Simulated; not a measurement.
# Charge state +1 of V_Sr-H in SrO (Fm-3m), part 2 of 2

Wanted: the geometry of V_Sr-H at charge +1 in SrO (Fm-3m), and the states that it brings. We take a cell of 54 host atoms with 1 Sr taken out and 1 H put in.

Plane-wave PAW DFT, r2SCAN; relaxation and single points of a defect supercell at fixed charge in a uniform background.

So far. Step 2 (Geometry, r2SCAN): Neighbours of the added atoms: H54: O47 0.97, Sr44 2.85, Sr38 2.85 Å.

## Step 3: Levels and charges at this geometry

Level of this step: plane-wave PAW DFT, r2SCAN; single point of a charged defect supercell on the structure relaxed with r2SCAN; PAW set soft_1.

Defect states can disperse in a cell of this size, so the energy is taken again at a 2×2×2 shifted mesh, on the relaxed structure. This run also reports how far each state near the gap is spread, and the spin density at the nuclei.

The sampling is now a 2×2×2 shifted mesh.

Input file qp1_M2.point/input.yaml:

```yaml
crystal:
  checkpoint: "../qp1_M2.relax.run"
  host: checkpoint
total_charge: 1
basis:
  ecutwfc: 500
  xc_grid: 2
hamiltonian:
  xc: r2scan
  pseudopotentials: { kind: paw, paw: { folder: soft_1 } }
kpoints:
  mp_grid: { grid: [2, 2, 2], shift: [0.5, 0.5, 0.5] }
magnetization:
  spin_polarized: true
  initial_magnetization: 2
  spin_locking: { lock_magnetization: hard }
scf:
  occupations: { method: fermi_dirac, width: 0.01 }
  max_iter: 100
output:
  forces: true
  eigenvalues: true
  charged_corrections:
    epsilon: 3.86
    static_epsilon: 21.43
    defect_position: [0.5, 0.5, 0.5]
  eigenstates: { localisation: true }
  populations: true
  efg: {}
checkpoint:
  read: "../qp1_M2.relax.run"
  write: "../qp1_M2.point.run"
  compress: false
  write_wavefunctions: false
  write_every: 100000
```

The run is started by

```bash
$ dft run input.yaml --threads 8 --pin off --max-ram 15073MiB --backend cpu --events-out ev --progress --plain --runs-dir out
```

Numbers of over 12 decimals in the logs are rounded to 6 here.

Log:

```text
[...]
crystal.checkpoint: the structure is that of <dir>, a `relax` run, at its step 6: its result, under r2scan at a charge of 1 e; 54 atoms read, 0 with a starting moment; crystal.structure_sha256 for this input is
Sr: output.efg is read without spin–orbit coupling, which moves field gradients at and beside such atoms by some per cent and up to a factor of two; PAW files take it under magnetization.noncollinear and magnetization.spin_orbit
[...]
Crystal: 54 atoms, lattice volume = 927.516 Å³
Basis set: ecut = 500 eV, 23505 PW (Γ), exchange–correlation on 160×160×160 points (8 copies of the dense FFT grid, shifted against one another)
Bands: 266, of which v1, the nominal top of the filled ones, is band 211 counted from 1 (210 counted from 0)
Symmetry: 1 space group operations
[...]
k-points: 4 of 8 (time reversal used)
[...]
Stability of the state it starts from, as read at its close in the collinear treatment: not read, because the mixer in use, unlike msr1, does not test its closes by its own steps (another_mixer); its run was given moments
Starting moments: Σ|m| = 2 μB on 54 of 54 sites; this step starts from the density that it was given
[...]
SCF iter   1: F=—  HF=-107893.049869 eV  |F-HF|=—  |Δ(HF+E_count)|=         —  Δρ=2.05e-3 (↑2.26e-4 ↓2.05e-3)  dr2=3.92e-2  dr2_τ=5.24e-4  dr2_m=9.32e-3  M=2.000 μB ∫|m|=2.393 μB  β_m=1.20  ethr=9.79e-6  ⟨swp⟩=11.0  Hψ=19756  notcnv=0  defer=52
[...]
spin=Collinear: Kerker preconditioning applied to the charge; magnetization (m = ρ↑ − ρ↓) channel mixes plain (no charge-response kernel on spin).
SCF iter   2: F=—  HF=-107893.053637 eV  |F-HF|=—  |Δ(HF+E_count)|=   3.77e-3  Δρ=1.96e-3 (↑6.84e-4 ↓1.96e-3)  dr2=8.69e-2  dr2_τ=4.44e-4  dr2_m=4.63e-3  M=2.000 μB ∫|m|=2.394 μB  β_m=1.20  ethr=9.28e-6  ⟨swp⟩=2.0  Hψ=3978  notcnv=0  defer=382  κ⁻¹=1.0e0(r=1)
[...]
SCF iter  29: F=-107893.055271 eV  HF=-107893.055271 eV  |F-HF|=1.46e-8  |Δ(HF+E_count)|=   4.99e-9  Δρ=4.94e-7 (↑2.82e-7 ↓4.94e-7)  dr2=1.23e-8  dr2_τ=6.18e-11  dr2_m=3.53e-10  M=2.000 μB ∫|m|=2.377 μB  ethr=5.98e-12  ⟨swp⟩=4.0  Hψ=4792  notcnv=0
SCF 1 converged in 29 iterations: F = -107893.055271 eV  dr2 = 1.23e-8
[...]
this state was not tested for a lower state beside it, because the mixer in use, unlike msr1, does not test its closes by its own steps (another_mixer; see scf.mixing.algorithm and scf.lower_state_search)
SCF converged after 29 iterations
Magnetization: 2.0000 μB (212.0000 up, 210.0000 down)
Absolute magnetization: 2.3747 μB (∫|ρ↑−ρ↓|, with the PAW one-centre terms)
[...]
Per-site moments (μB) at R_I (Å): [(-0.000797348, 1.063276), (0.187807, 1.049296), (-0.000695748, 1.063121), [... 51 left out ...]
Free energy (F): -107893.055271 eV
[...]
Internal energy: -107893.044431 eV  (E = F + TS)
E sigma→0 (E₀):  -107893.049851 eV
Entropy (-TS):   -0.010839 eV (-0.201 meV/atom)
Fermi energy:    7.046476 (↑ 9.164342, ↓ 7.046476) eV
[...]
--- Forces (eV/Å), atoms counted from 1 ---
  atom   1  Sr    -0.01382566    -0.00788983    -0.01473509
  atom   2  O     -0.02838622    -0.00226143    -0.02763312
  [... 6 atoms left out ...]
  atom   9  Sr    -0.00324034    -0.00453594    -0.01933722
  [... 5 atoms left out ...]
  atom  15  Sr     0.00423481    -0.04250885     0.00153106
  [... 13 atoms left out ...]
  atom  29  O     -0.01434452    -0.00808589     0.01275014
  atom  30  Sr     0.00161262    -0.03958618    -0.00052860
  [... 2 atoms left out ...]
  atom  33  O     -0.00622925     0.03025065    -0.00413261
  [... 1 atom left out ...]
  atom  35  O     -0.02185474    -0.00626594     0.01027747
  [... 9 atoms left out ...]
  atom  45  O      0.01346391    -0.00803932    -0.01298020
  [... 1 atom left out ...]
  atom  47  O     -0.00283003    -0.00590862    -0.00387753
  [... 3 atoms left out ...]
  atom  51  O      0.00855009    -0.00916196    -0.02274432
  [... 2 atoms left out ...]
  atom  54  H      0.00276869    -0.00450715    -0.00233158
  max |Σ_I F_I| component: 1.17e-2 eV/Å
--- PAW observables at the nuclei: V_zz in 10²¹ V/m², potentials from the cell's mean, atoms counted from 1 ---
  [... 16 lines on atoms farther from the defect left out ...]
  atom   9  Sr V_zz =    +2.379959   η = 0.1723   by run symmetry: allowed
            electrostatic potential = -5510.778626 V   contact ρ = 414135.351274 e/Å³   contact ρ_s (e/Å³): all electrons -0.163426, valence -0.157154
  [... 10 lines on atoms farther from the defect left out ...]
  atom  15  Sr V_zz =    +2.429267   η = 0.2737   by run symmetry: allowed
[...]
atom  29  O  V_zz =    +6.062675   η = 0.0498   by run symmetry: allowed
[...]
atom  30  Sr V_zz =    +2.421124   η = 0.2694   by run symmetry: allowed
[...]
atom  33  O  V_zz =    +5.758665   η = 0.0015   by run symmetry: allowed
[...]
atom  35  O  V_zz =    +5.348839   η = 0.0687   by run symmetry: allowed
[...]
atom  45  O  V_zz =    +6.072651   η = 0.0498   by run symmetry: allowed
[...]
atom  47  O  V_zz =   +13.874384   η = 0.0008   by run symmetry: allowed
[...]
atom  51  O  V_zz =    +5.353009   η = 0.0699   by run symmetry: allowed
[...]
atom  54  H  V_zz =    +4.269357   η = 0.0000   by run symmetry: allowed
[...]
--- Charged-cell corrections in eV (Makov–Payne, q = +1.000 e, ε = 3.860 of the electrons, 21.430 with the ions) ---
[...]
E_corr1          = +0.552417  (monopole, q²α_M/2εL)
  F Makov-Payne    = n/a  (the rows are of the electrons' constant alone; dft place-levels tells what screens the charge)
[...]
--- Band table (eV; the first three rows and the last of 8) ---
[...]
[... further k-points left out ...]
--- Löwdin populations: 54 sites ---
  site symbol       q [e]    m [muB]
     0     Sr      8.3283    -0.0014
     1      O      7.2841     0.1961
  [... 6 atoms left out ...]
     8     Sr      8.3184    -0.0041
  [... 5 atoms left out ...]
    14     Sr      8.3187    -0.0039
  [... 13 atoms left out ...]
    28      O      7.2410     0.2637
    29     Sr      8.3187    -0.0039
  [... 2 atoms left out ...]
    32      O      7.2481     0.2512
  [... 1 atom left out ...]
    34      O      7.2522     0.2440
  [... 9 atoms left out ...]
    44      O      7.2407     0.2641
  [... 1 atom left out ...]
    46      O      7.0733     0.0001
  [... 3 atoms left out ...]
    50      O      7.2520     0.2443
  [... 2 atoms left out ...]
    53      H      0.6400    -0.0020
  spilling = 0.017360 (of n_electrons = 422.000000)
```

The job ended after 4.6 min (8 threads of Arm Neoverse V2, shared host; peak memory 10 GiB).

In the SCF lines HF is the Harris–Foulkes energy and dr2 the Hartree energy of the density residual, in eV; the loop may stop once dr2 is under the threshold and the program's other checks hold. Hψ counts applications of the Hamiltonian.

Under r2SCAN at a 2×2×2 shifted mesh the largest force component on this structure is 0.05 eV/Å.

States next to the filling edge at the first k-point, on the run's own zero (eigenstates.tsv). The participation number counts the atoms that a state is spread over, of 54; bands count from 0.

| spin | band | energy (eV) | occupation | participation | largest share on | share |
| --- | --- | --- | --- | --- | --- | --- |
| down | 204 | 6.963 | 1.00 | 21.2 | O8 | 0.09 |
| down | 205 | 6.966 | 1.00 | 23.3 | O14 | 0.07 |
| down | 206 | 6.979 | 1.00 | 21.7 | O39 | 0.08 |
| down | 207 | 6.980 | 1.00 | 22.4 | O14 | 0.09 |
| down | 208 | 7.039 | 0.68 | 17.4 | O33 | 0.17 |
| down | 209 | 7.041 | 0.63 | 21.8 | O27 | 0.08 |
| down | 210 | 7.099 | 0.01 | 16.8 | O33 | 0.18 |
| down | 211 | 7.160 | 0.00 | 9.1 | O45 | 0.16 |
| down | 212 | 11.560 | 0.00 | 46.4 | Sr1 | 0.03 |
| down | 213 | 11.578 | 0.00 | 47.4 | Sr52 | 0.03 |
| down | 214 | 11.606 | 0.00 | 47.0 | Sr7 | 0.03 |
| up | 206 | 6.883 | 1.00 | 20.1 | O53 | 0.10 |
| up | 207 | 6.893 | 1.00 | 18.8 | O27 | 0.10 |
| up | 208 | 6.900 | 1.00 | 19.9 | O10 | 0.09 |
| up | 209 | 6.911 | 1.00 | 19.7 | O18 | 0.09 |
| up | 210 | 6.984 | 1.00 | 20.6 | O27 | 0.07 |
| up | 211 | 6.985 | 1.00 | 19.4 | O27 | 0.09 |
| up | 212 | 11.561 | 0.00 | 46.4 | Sr1 | 0.03 |
| up | 213 | 11.578 | 0.00 | 47.4 | Sr52 | 0.03 |
| up | 214 | 11.606 | 0.00 | 47.1 | Sr7 | 0.03 |
| up | 215 | 11.841 | 0.00 | 29.3 | H54 | 0.13 |
| up | 216 | 12.068 | 0.00 | 44.5 | Sr40 | 0.05 |

Löwdin populations of the atoms near the centre, and their excess over far atoms of the same element, which can also hold differences between inequivalent host sites (the log counts sites from 0):

| atom | distance from the centre (Å) | electrons | excess |
| --- | --- | --- | --- |
| H54 | 1.56 | 0.640 | - |
| O47 | 2.53 | 7.073 | -0.271 |
| O35 | 2.78 | 7.252 | -0.092 |
| O29 | 2.78 | 7.241 | -0.103 |
| O51 | 2.78 | 7.252 | -0.092 |
| O45 | 2.79 | 7.241 | -0.103 |
| O33 | 2.79 | 7.248 | -0.096 |
| Sr15 | 3.57 | 8.319 | -0.006 |

The largest moments in the atoms' spheres: O45 0.24, O29 0.24, O33 0.23, O51 0.22, O35 0.22, O2 0.19 μB.

Contact couplings A = (2/3) μ0 ge μB gN μN ρs / (2S h), for each element's most abundant magnetic isotope:

| atom | isotope | distance from the centre (Å) | contact spin density (e/Å³) | A (MHz) |
| --- | --- | --- | --- | --- |
| O45 | 17O | 2.79 | 0.221 | -9.9 |
| O29 | 17O | 2.78 | 0.220 | -9.9 |
| O33 | 17O | 2.79 | 0.205 | -9.2 |
| O51 | 17O | 2.78 | 0.203 | -9.1 |
| O35 | 17O | 2.78 | 0.203 | -9.1 |
| O2 | 17O | 7.68 | 0.177 | -8.0 |
| Sr21 | 87Sr | 3.61 | -0.185 | 2.7 |
| Sr32 | 87Sr | 3.60 | -0.183 | 2.6 |
| Sr11 | 87Sr | 3.60 | -0.179 | 2.6 |
| Sr42 | 87Sr | 3.61 | -0.179 | 2.6 |

From the caveats of place-levels on the r2SCAN run of this state at a 2×2×2 shifted mesh, each cut to its opening words:

- charge +1 (2 μB): it parts from the run at its places by a charge that spreads by about 2.9 Å along one vector (1.5 Å or more is wide), by its potential at epsilon 3.86, taken [...]
- charge +1 (2 μB): a band-filling correction moves a carrier to the host's band edge, which changes its energy by -0.083 eV
- charge +1 (2 μB): its alignment with the host at atomic sites is doubtful: the cell is too small to show whether the defect's potential has decayed: take a larger one
- charge +1 (2 μB): flagged: stability check not made

## Step 4: Summary of results

| Item | Value |
| --- | --- |
| charge | +1 |
| total moment | 2.00 μB, locked in the input |
| energy gained in the first finished relaxation of this state as set up | 1.32 eV, from the start as set up |
| largest displacement from the places given at the start | 0.21 Å |
| atoms nearest to the centre | H 1.56, O 2.53, O 2.78, O 2.78, O 2.78, O 2.79, O 2.79 Å |
| states at the filling edge | filled in part |
| largest moment in an atom's sphere | 0.24 μB on O45; 4 others come within a tenth of that |

In words: At charge +1 the cell relaxes by 1.32 eV from its start (a figure that depends in part on that start) in its first finished relaxation; after the last one (r2SCAN) atoms stand up to 0.21 Å from the places given at the start. place-levels (r2SCAN) holds charge +1 at 2 μB (lowest) and 0 μB (0.08 eV over the lowest), and puts (+1/0) at 0.00 eV (with band filling) above the valence top, with a gap of 3.80 eV. The energy fell by 1.324 eV from the randomly displaced start; against the sites as typed, O35 ends farthest off, by 0.21 Å, once the mean shift is taken out. Against a neutral run at the same places, place-levels reads the difference in charge as wide (2.86 Å where it is widest against the cell, wide from 1.55 Å); the carrier so read can be that of either run. Under r2SCAN at a 2×2×2 shifted mesh, some levels at the filling edge are filled in part, under a smearing of 0.01 eV. Under r2SCAN at a 2×2×2 shifted mesh, the place-levels run that reads this state adds a band-filling term of -0.08 eV, which it does where it finds carriers beyond a band edge of the host. Under r2SCAN the spin or a carrier reads as spread out; as far as it is, those hyperfine couplings shrink as the cell grows and aren't those of a centre alone. Keep in mind: r2SCAN makes the gap too small and tends to spread out bound carriers.

[Logs are printed without paths, hosts, clocks, repeated set-up lines and the standing remarks that a program may print on its own settings, such as how far it seeks lower states.]

[Hosts, paths, dates, database ids (printed as entryN), source tags and the programs' standing remarks are cut or masked in the printed files.]

[A defect's name tells the site on which it was built; relaxed atoms can leave that site.]

[For some hosts the program warned that the k-mesh of the response run may be too coarse for force constants and the static dielectric constant; such warnings are not shown here.]
